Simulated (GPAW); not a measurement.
TiO2 (Anatase), treated twice.

```xyz
6
Lattice="-1.8921 1.8921 4.7573 1.8921 -1.8921 4.7573 1.8921 1.8921 -4.7573" Properties=species:S:1:pos:R:3 pbc="T T T"
Ti    0.0000    0.0000    0.0000
Ti    0.0000    1.8921    2.3786
O     0.0000    0.0000    1.9800
O     0.0000    1.8921    4.3586
O     0.0000    1.8921    0.3987
O     0.0000    0.0000    7.5346
```

The cell and positions come from the Crystallography Open Database and are kept as given unless a step says otherwise.

The first (GPAW, G0W0 on LDA, PAW, 6×6×6 mesh, 106 bands, screening to 78 eV, Godby-Needs plasmon pole) moved the gap on the mesh from 2.07 eV to 3.97 eV.

**Question.** What gap does the second give (GPAW, G0W0 on LDA, extrapolated in the cutoff, PAW, 6×6×6 mesh, screening to 130 eV, Godby-Needs plasmon pole)?

4.16 eV, that is +0.19 eV from the first. 

These stock PAW sets were not made for GW.

In the G0W0, extrapolated in the cutoff run levels were corrected at 3 k points alone, so a gap called «on the mesh» is the least over those, and an edge elsewhere would be missed.

Wall times in the study that this comes from, which may hold more runs than are used here (GPAW, LDA, TiO2, 6 atoms, cutoff 600 eV), all on 8 MPI ranks of Arm Neoverse V2, shared host:

| run | k-mesh | bands | screening cutoff | frequencies | wall time |
| --- | --- | --- | --- | --- | --- |
| SCF | 8×8×8 | – | – | – | 19 s |
| states at fixed density | 6×6×6 | 239 | – | – | 57 s |
| G0W0 | 6×6×6 | 106 | 78 eV | plasmon pole | 5.7 min |
| G0W0 | 6×6×6 | – | 130 eV | plasmon pole | 22 min |

Each time is that of one step. Some steps read the files of earlier runs, which need not all be listed here.

[Paths, hosts, dates, memory and timing lines, banners, echoed tables and standing remarks are left out of the program output.]

[Logs are printed without paths, hosts, clocks, repeated set-up lines and the standing remarks that a program may print on its own settings, such as how far it seeks lower states.]

[Runs of the session that timed out or met a known fault of the program may be left out.]

[Hosts, paths, dates, database ids (printed as entryN), source tags and the programs' standing remarks are cut or masked in the printed files.]
